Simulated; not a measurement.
# H_i (antibonding, by P) in BP (F-43m), charge −1

How does the lattice of BP (F-43m) respond to H_i (antibonding, by P) at charge −1, and which states lie at the filling edge? The model is a cell of 54 host atoms with 1 H put in.

Calculated with an electronic-structure code; plane-wave PAW DFT, r2SCAN; relaxation and single points of a defect supercell at fixed charge in a uniform background.

**1. The structure**

The cell holds 55 atoms: 27 B, 27 P and 1 H. Its edges and angles: a = 9.767 Å, b = 9.767 Å, c = 9.767 Å, α = 60.0°, β = 60.0°, γ = 60.0°. It derives from BP (space group F-43m). Nearest the centre at fractional (0.189, 0.523, 0.523): H55 at 0.00 Å, P10 at 1.45 Å, B17 at 2.04 Å, B33 at 2.04 Å, B29 at 2.04 Å, P46 at 2.23 Å, P8 at 2.23 Å, P4 at 2.23 Å. The cell carries charge −1.

Coordinates:

```xyz
55
Lattice="0.0000 6.9066 6.9066 6.9066 0.0000 6.9066 6.9066 6.9066 0.0000" Properties=species:S:1:pos:R:3 pbc="T T T"
B     0.0000    0.0000    0.0000
P     3.4533    3.4533    3.4533
B     2.3022    2.3022    0.0000
P     5.7555    5.7555    3.4533
B     4.6044    4.6044    0.0000
P     8.0577    8.0577    3.4533
B     2.3022    0.0000    2.3022
P     5.7555    3.4533    5.7555
B     4.6044    2.3022    2.3022
P     8.0577    5.7555    5.7555
B     6.9066    4.6044    2.3022
P    10.3599    8.0577    5.7555
B     4.6044    0.0000    4.6044
P     8.0577    3.4533    8.0577
B     6.9066    2.3022    4.6044
P    10.3599    5.7555    8.0577
B     9.2088    4.6044    4.6044
P    12.6621    8.0577    8.0577
B     0.0000    2.3022    2.3022
P     3.4533    5.7555    5.7555
B     2.3022    4.6044    2.3022
P     5.7555    8.0577    5.7555
B     4.6044    6.9066    2.3022
P     8.0577   10.3599    5.7555
B     2.3022    2.3022    4.6044
P     5.7555    5.7555    8.0577
B     4.6044    4.6044    4.6044
P     8.0577    8.0577    8.0577
B     6.9066    6.9066    4.6044
P    10.3599   10.3599    8.0577
B     4.6044    2.3022    6.9066
P     8.0577    5.7555   10.3599
B     6.9066    4.6044    6.9066
P    10.3599    8.0577   10.3599
B     9.2088    6.9066    6.9066
P    12.6621   10.3599   10.3599
B     0.0000    4.6044    4.6044
P     3.4533    8.0577    8.0577
B     2.3022    6.9066    4.6044
P     5.7555   10.3599    8.0577
B     4.6044    9.2088    4.6044
P     8.0577   12.6621    8.0577
B     2.3022    4.6044    6.9066
P     5.7555    8.0577   10.3599
B     4.6044    6.9066    6.9066
P     8.0577   10.3599   10.3599
B     6.9066    9.2088    6.9066
P    10.3599   12.6621   10.3599
B     4.6044    4.6044    9.2088
P     8.0577    8.0577   12.6621
B     6.9066    6.9066    9.2088
P    10.3599   10.3599   12.6621
B     9.2088    9.2088    9.2088
P    12.6621   12.6621   12.6621
H     7.2190    4.9167    4.9167
```

Screening for the image-charge correction: ε∞ = 9.31, ε0 = 9.42, computed on the host (DFPT, PBEsol, on the r2SCAN cell), and a cell off the functional's own equilibrium shifts the ionic part.

The relaxed host is scaled by +1.5 % along all axes; the dielectric constants are those of the unstrained host.

The cell's shortest repeat is 9.8 Å.

**2. Relaxing the atoms, r2SCAN**

Each atom starts 0.05 Å or so off its site in a random direction: a symmetric start keeps its symmetry, and would miss off-centre moves and Jahn–Teller distortions. Forces are taken on a 2×2×2 shifted mesh. The cell holds 1 electron more than the neutral one, with a uniform background that keeps it neutral on the whole.

The input, qm1.relax/input.yaml:

```yaml
crystal:
  lattice:
    - [0.0, 2.30220819, 2.30220819]
    - [2.30220819, 0.0, 2.30220819]
    - [2.30220819, 2.30220819, 0.0]
  atoms:
    - { symbol: B, position: [0.0, 0.0, 0.0] }
    - { symbol: P, position: [0.75, 0.75, 0.75] }
  supercell: [3, 3, 3]
  defects:
    - { interstitial: { symbol: H, position: [0.189277, 0.522611, 0.522611] } }
total_charge: -1
basis:
  ecutwfc: 500
  xc_grid: 2
hamiltonian:
  xc: r2scan
  pseudopotentials: { kind: paw, paw: { folder: soft_1 } }
kpoints:
  mp_grid: { grid: [2, 2, 2], shift: [0.5, 0.5, 0.5] }
scf:
  occupations: { method: fixed }
  max_iter: 80
output:
  forces: true
  charged_corrections: { epsilon: 9.31, static_epsilon: 9.42 }
relax:
  f_tol: 0.02
  max_steps: 80
  random_displacement: { amplitude: 0.05, seed: 9665 }
checkpoint:
  write: "../qm1.relax.run"
  compress: false
  write_wavefunctions: true
  write_every: 100000
```

On the command line:

```
> dft run input.yaml --threads 4 --pin off --max-ram 7536MiB --backend cpu --events-out ev --progress --plain --runs-dir out
```

Numbers of over 12 decimals in the logs are rounded to 6 here.

Log:

```text
[... repeated set-up lines and file paths are left out, and long positions are rounded to six places ...]
Engine: dft, aarch64-unknown-linux-gnu
Pseudopotentials: kind: paw
Pseudopotential: B, paw, valence charge 3, recommended cutoff 500 eV (meta_gga), soft_1/B.paw
Pseudopotential: P, paw, valence charge 5, recommended cutoff 500 eV (meta_gga), soft_1/P.paw
Pseudopotential: H, paw, valence charge 1, recommended cutoff 500 eV (meta_gga), soft_1/H.paw
Functional definition: r2SCAN
  parameter k0 = 0.174
  parameter k1 = 0.065
  parameter a1 = 4.9479
  exchange = r2scan_x(k0 = k0, k1 = k1, a1 = a1)
  correlation = r2scan_c
Crystal: 55 atoms, lattice volume = 658.912 Å³
Basis set: ecut = 500 eV, 16625 PW (Γ), exchange–correlation on 144×144×144 points (8 copies of the dense FFT grid, shifted against one another)
Bands: 164, of which v1, the nominal top of the filled ones, is band 109 counted from 1 (108 counted from 0)
Symmetry: 1 space group operations
k-points: 4 of 8 (time reversal used)
Non-local potential: B, projectors of the file, l = 0: 2, l = 1: 2, l = 2: 1
Non-local potential: P, projectors of the file, l = 0: 2, l = 1: 2, l = 2: 1
Non-local potential: H, projectors of the file, l = 0: 2, l = 1: 1
PAW form: soft (Blöchl's): semilocal exchange-correlation on the pseudo side does not see the compensation charge
PAW frozen core: B, regenerated for the run's functional (the file was generated under x = pbe(κ = 0.804, μ = 0.219515), c = pbe(β = 0.066725))
PAW frozen core: P, regenerated for the run's functional (the file was generated under x = pbe(κ = 0.804, μ = 0.219515), c = pbe(β = 0.066725))
PAW one-centre angular grid: B, 302 points (default); XC on 223 of its mesh's 2233 points in the sphere
PAW one-centre angular grid: P, 302 points (default); XC on 160 Gauss nodes
PAW one-centre angular grid: H, 302 points (default); XC on 160 Gauss nodes
Initial density: superposition of atomic densities (chi_scale 0.1, normalization cell, long waves kept (reshape's long-wave potential 0.01 eV rms))
Initial wavefunctions: pseudopotential atomic-orbital guess
Functional: x = r2scan, c = r2scan; τ floored in thin density (d = 2e-4 eV/Å³)
SCF iter   1: F=—  HF=-24761.250791 eV  |F-HF|=—  |Δ(HF+E_count)|=         —  Δρ=8.10e-2  dr2=4.73e1  dr2_τ=5.18e0  ethr=3.10e-3  ⟨swp⟩=5.8  Hψ=2344  notcnv=0  defer=201
preconditioner: auto → Resta (q_TF=auto, 2.269 Å⁻¹)  ε∞=4.5  [insulator: Δε(μ)=1.527 eV  Ē_g=11.442 eV  n_scr=136 (ndim 8)  ℏωp=21.4 eV  f_vac=0.000  ε∞_Penn≈4.5]
SCF iter   2: F=—  HF=-24752.818201 eV  |F-HF|=—  |Δ(HF+E_count)|=    8.43e0  Δρ=4.02e-2  dr2=9.98e0  dr2_τ=2.26e-1  ethr=3.10e-3  ⟨swp⟩=3.0  Hψ=1167  notcnv=0  defer=207
SCF iter   3: F=—  HF=-24751.984451 eV  |F-HF|=—  |Δ(HF+E_count)|=   8.34e-1  Δρ=8.51e-3  dr2=5.09e-1  dr2_τ=1.70e-2  ethr=3.10e-3  ⟨swp⟩=3.0  Hψ=929  notcnv=0  defer=196
SCF iter   4: F=—  HF=-24752.002989 eV  |F-HF|=—  |Δ(HF+E_count)|=   1.85e-2  Δρ=1.42e-3  dr2=1.17e-2  dr2_τ=6.80e-4  ethr=2.33e-4  ⟨swp⟩=3.0  Hψ=1132  notcnv=0  defer=212
SCF iter   5: F=—  HF=-24752.006627 eV  |F-HF|=—  |Δ(HF+E_count)|=   3.64e-3  Δρ=3.90e-4  dr2=1.79e-3  dr2_τ=6.76e-5  ethr=5.36e-6  ⟨swp⟩=4.0  Hψ=1222  notcnv=0  defer=212
SCF iter   6: F=—  HF=-24752.006446 eV  |F-HF|=—  |Δ(HF+E_count)|=   1.81e-4  Δρ=7.97e-5  dr2=5.56e-5  dr2_τ=3.11e-6  ethr=8.19e-7  ⟨swp⟩=3.0  Hψ=721  notcnv=0  defer=212
SCF iter   7: F=-24752.006449 eV  HF=-24752.006450 eV  |F-HF|=1.32e-6  |Δ(HF+E_count)|=   4.18e-6  Δρ=1.80e-5  dr2=2.64e-6  dr2_τ=1.27e-7  ethr=4.59e-9  ⟨swp⟩=6.0  Hψ=2298  notcnv=0
SCF 1 converged in 7 iterations: F = -24752.006449 eV  dr2 = 2.64e-6
  greatest PAW one-centre occupation: 0.764 electrons in one spin orbital (limit 2), on the P atom at site 45 (counted from 0), in its partial waves of l = 0
relax step   1: F+E_penalty+E_count = -24752.00644885 eV  Δ(F+E_penalty+E_count) = +0.000e0 eV  max|allowed force component| = 1.490e0 eV/Å  Δτ_max = 0.0000 Å  (7 SCF iters, dr2 threshold 1.00e-5 eV, accepted)
[... the SCF cycles and remarks between the steps are left out from here to the last step ...]
relax step   2: F+E_penalty+E_count = -24753.42407469 eV  Δ(F+E_penalty+E_count) = -1.418e0 eV  max|allowed force component| = 7.984e-1 eV/Å  Δτ_max = 0.1937 Å  (5 SCF iters, dr2 threshold 1.00e-4 eV, accepted)
relax step   3: F+E_penalty+E_count = -24753.81257031 eV  Δ(F+E_penalty+E_count) = -3.885e-1 eV  max|allowed force component| = 2.683e-1 eV/Å  Δτ_max = 0.2000 Å  (5 SCF iters, dr2 threshold 3.98e-5 eV, accepted)
relax step   4: F+E_penalty+E_count = -24753.84834145 eV  Δ(F+E_penalty+E_count) = -3.577e-2 eV  max|allowed force component| = 7.275e-2 eV/Å  Δτ_max = 0.0966 Å  (5 SCF iters, dr2 threshold 8.13e-6 eV, accepted)
relax step   5: F+E_penalty+E_count = -24753.85001958 eV  Δ(F+E_penalty+E_count) = -1.678e-3 eV  max|allowed force component| = 2.508e-2 eV/Å  Δτ_max = 0.0138 Å  (5 SCF iters, accepted)
SCF iter   1: F=—  HF=-24753.850426 eV  |F-HF|=—  |Δ(HF+E_count)|=         —  Δρ=2.02e-4  dr2=2.30e-4  dr2_τ=6.58e-5  ethr=9.87e-7  ⟨swp⟩=5.2  Hψ=1307  notcnv=0  defer=212
SCF iter   2: F=—  HF=-24753.850464 eV  |F-HF|=—  |Δ(HF+E_count)|=   3.77e-5  Δρ=1.13e-4  dr2=5.97e-5  dr2_τ=5.33e-7  ethr=1.06e-7  ⟨swp⟩=2.0  Hψ=877  notcnv=0  defer=210
SCF iter   3: F=—  HF=-24753.850262 eV  |F-HF|=—  |Δ(HF+E_count)|=   2.02e-4  Δρ=1.43e-5  dr2=1.19e-6  dr2_τ=5.90e-8  ethr=2.74e-8  ⟨swp⟩=3.0  Hψ=769  notcnv=0  defer=194
SCF iter   4: F=-24753.850262 eV  HF=-24753.850262 eV  |F-HF|=2.21e-8  |Δ(HF+E_count)|=   3.61e-7  Δρ=3.41e-6  dr2=6.39e-8  dr2_τ=3.44e-9  ethr=4.59e-11  ⟨swp⟩=6.0  Hψ=2388  notcnv=0
SCF 6 converged in 4 iterations: F = -24753.850262 eV  dr2 = 6.39e-8
relax step   6: F+E_penalty+E_count = -24753.85026192 eV  Δ(F+E_penalty+E_count) = -2.423e-4 eV  max|allowed force component| = 4.806e-3 eV/Å  Δτ_max = 0.0067 Å  (4 SCF iters, accepted)
NSCF: frozen V_eff on 4 k-points
the band table was solved once a step of the walk had ended and its energy, with any forces and stress, was formed, with the checks that follow a solve (3905 applications of the Hamiltonian). They found nothing against the state; [...]
iter 1 solved again at ethr=2.93e-11 eV; its pass at ethr=3.10e-3 eV (dr2=6.39e-8 eV) is discarded
SCF iter   1: F=—  HF=-24753.850262 eV  |F-HF|=—  |Δ(HF+E_count)|=         —  Δρ=3.41e-6  dr2=6.39e-8  dr2_τ=3.44e-9  ethr=2.93e-11  ⟨swp⟩=1.0  Hψ=1828  notcnv=0
SCF iter   2: F=-24753.850262 eV  HF=-24753.850262 eV  |F-HF|=1.27e-8  |Δ(HF+E_count)|=   1.93e-8  Δρ=2.05e-6  dr2=2.16e-8  dr2_τ=4.13e-10  ethr=2.93e-11  ⟨swp⟩=4.0  Hψ=1563  notcnv=0
SCF 7 converged in 2 iterations: F = -24753.850262 eV  dr2 = 2.16e-8
NSCF: frozen V_eff on 4 k-points
the band table was solved once a step of the walk had ended and its energy, with any forces and stress, was formed, with the checks that follow a solve (2507 applications of the Hamiltonian). They found nothing against the state; [...]
SCF converged after 2 iterations
Free energy (F): -24753.850262 eV
Harris-Foulkes:  -24753.850262 eV  (|F-HF|=1.27e-8)
Internal energy: -24753.850262 eV  (E = F + TS)
E sigma→0 (E₀):  -24753.850262 eV
Fermi energy:    9.146805 eV
--- Per-component energies (eV) ---
  E_band       = 435.965386
  E_kinetic    = 3234.844201
  E_local      = -1722.753324  (includes V_loc(G=0)·N_el)
  E_nonlocal   = 1047.626582
  E_hartree    = 481.143785
  E_xc         = -2741.819730
  E_vxc        = -2945.204189  (∫ρ·V_xc dr)
  E_paw        = -17430.141490  (= ΣΔE_a)
  E_vpaw       = -274.892185  (= ΣTr[D̂ρ^β])
  E_aug_tail   = -0.000070  (compensation charges beyond the density's cutoff)
  E_vtau       = 134.056813  (kinetic-family band-sum trace: ∫τ·v_τ [+ j·A + Jᵃ·Aᵃ] dr)
  E_ewald      = -7619.799535
  E_core_change = -2.950681  (= ΣΔE_core)
  E_smearing   = -0.000000  (= −TS)
  E_closure    = 0.000000  (closes the sum)
  E_deformation_potential = -15.583790  (in the stress; not in F)
  Σ components = -24753.850262   (vs F -24753.850262, Δ=0.00e0)
--- Forces (eV/Å), atoms counted from 1 ---
  atom   1  B      0.00126858     0.00058737     0.00104986
  atom   2  P      0.00230077     0.00181655     0.00196811
  [... 1 atom left out ...]
  atom   4  P      0.00195741    -0.00099834     0.00146327
  [... 3 atoms left out ...]
  atom   8  P      0.00204579     0.00155931    -0.00149353
  [... 1 atom left out ...]
  atom  10  P     -0.00007417    -0.00126272    -0.00243467
  atom  11  B      0.00154413     0.00103776     0.00360357
  [... 3 atoms left out ...]
  atom  15  B      0.00101988     0.00240915     0.00175544
  [... 1 atom left out ...]
  atom  17  B      0.00077235    -0.00125870     0.00138030
  [... 11 atoms left out ...]
  atom  29  B     -0.00204419    -0.00038526     0.00041225
  [... 3 atoms left out ...]
  atom  33  B     -0.00192301    -0.00168822     0.00170471
  [... 12 atoms left out ...]
  atom  46  P     -0.00191112     0.00196769     0.00091941
  [... 8 atoms left out ...]
  atom  55  H     -0.00266616    -0.00189776    -0.00477972
  max |Σ_I F_I| component: 4.78e-3 eV/Å
--- Charged-cell corrections in eV (Makov–Payne, q = -1.000 e, ε = 9.420) ---
  F (periodic)     = -24753.850262  (uncorrected; the corrections below are reported, never added to it)
  E_corr1          = +0.253689  (monopole, q²α_M/2εL)
  F Makov-Payne    = -24753.596573  (F + E_corr1; no measured alignment; for a localised charge, not one spread in a band: unchecked)
  no potential alignment in this run, which stands beside a crystal: run the host's input off dft write-host-input, and read the two finished runs by dft place-levels (neither reads a slab, a wire or a sheet, whose cell leaves a vacuum)
--- Band table (eV) ---
  k-point 0: bands = ["-7.1646", "-6.1763", "-5.5954", "-5.5134", [... 156 left out ...] "14.9860", "14.9861", "15.6244", "16.0184"]
  k-point 1: bands = ["-6.8296", "-6.4982", "-6.1610", "-5.8641", [... 156 left out ...] "14.9848", "14.9878", "15.0738", "15.0891"]
  [... further k-points left out ...]
--- Relaxed structure (6 steps of the walk, 6 accepted, 0 SCFs on fresh bases) ---
  F+E_penalty+E_count = -24753.85026192 eV   max|allowed force component| = 4.806e-3 eV/Å
  atoms:
    - { symbol: B, position: [0.000366, -0.000148, 0.000769] }
    - { symbol: P, position: [0.250816, 0.249432, 0.250352] }
    [... 1 atom left out ...]
    - { symbol: P, position: [0.248188, 0.255556, 0.582111] }
    [... 3 atoms left out ...]
    - { symbol: P, position: [0.248180, 0.581183, 0.256499] }
    [... 1 atom left out ...]
    - { symbol: P, position: [0.248100, 0.581098, 0.582012] }
    - { symbol: B, position: [-0.001571, 0.331430, 0.669233] }
    [... 3 atoms left out ...]
    - { symbol: B, position: [-0.001579, 0.668312, 0.332352] }
    [... 1 atom left out ...]
    - { symbol: B, position: [-0.001606, 0.668144, 0.669085] }
    [... 11 atoms left out ...]
    - { symbol: B, position: [0.335149, 0.331398, 0.669087] }
    [... 3 atoms left out ...]
    - { symbol: B, position: [0.335152, 0.668159, 0.332327] }
    [... 12 atoms left out ...]
    - { symbol: P, position: [0.922549, 0.581196, 0.582108] }
    [... 8 atoms left out ...]
    - { symbol: H, position: [0.166521, 0.499548, 0.500348] }
```

It took 2.8 min on 4 threads of Arm Neoverse V1, shared host; peak memory 3.1 GiB; 11 min of CPU time.

The steps of the relaxation:

| step | energy less that of the first step (eV) | largest force component (eV/Å) |
| --- | --- | --- |
| 1 | 0.0000 | 1.4905 |
| 2 | -1.4176 | 0.7984 |
| 3 | -1.8061 | 0.2683 |
| 4 | -1.8419 | 0.0727 |
| 5 | -1.8436 | 0.0251 |
| 6 | -1.8438 | 0.0048 |

The atoms that moved most (Å, from the sites as typed, ahead of the random displacement, the mean shift of all atoms taken out):

| atom | dx | dy | dz | length |
| --- | --- | --- | --- | --- |
| H55 | -0.310 | -0.310 | -0.310 | 0.537 |
| P8 | 0.033 | 0.033 | -0.021 | 0.051 |
| P4 | 0.033 | -0.020 | 0.033 | 0.051 |
| P46 | -0.020 | 0.033 | 0.033 | 0.051 |
| P10 | -0.022 | -0.022 | -0.022 | 0.038 |
| B29 | 0.006 | 0.030 | 0.006 | 0.031 |
| B33 | 0.006 | 0.006 | 0.030 | 0.031 |
| B17 | 0.030 | 0.006 | 0.006 | 0.031 |

The largest force component ends at 0.0048 eV/Å, within the tolerance of 0.02 eV/Å. The energy fell by 1.84 eV, counted from the randomly displaced start.

Neighbours of H55 at the end:

| atom | distance (Å) |
| --- | --- |
| P8 | 1.945 |
| P46 | 1.946 |
| P4 | 1.946 |
| P10 | 1.952 |
| B15 | 2.321 |
| B27 | 2.321 |
| B11 | 2.322 |
| B33 | 2.329 |
| B17 | 2.330 |
| B29 | 2.330 |

(Part 1 of 2 ends here.)

[Logs are printed without paths, hosts, clocks, repeated set-up lines and the standing remarks that a program may print on its own settings, such as how far it seeks lower states.]

[Hosts, paths, dates, database ids (printed as entryN), source tags and the programs' standing remarks are cut or masked in the printed files.]

[A defect's name tells the site on which it was built; relaxed atoms can leave that site.]

[For some hosts the program warned that the k-mesh of the response run may be too coarse for force constants and the static dielectric constant; such warnings are not shown here.]
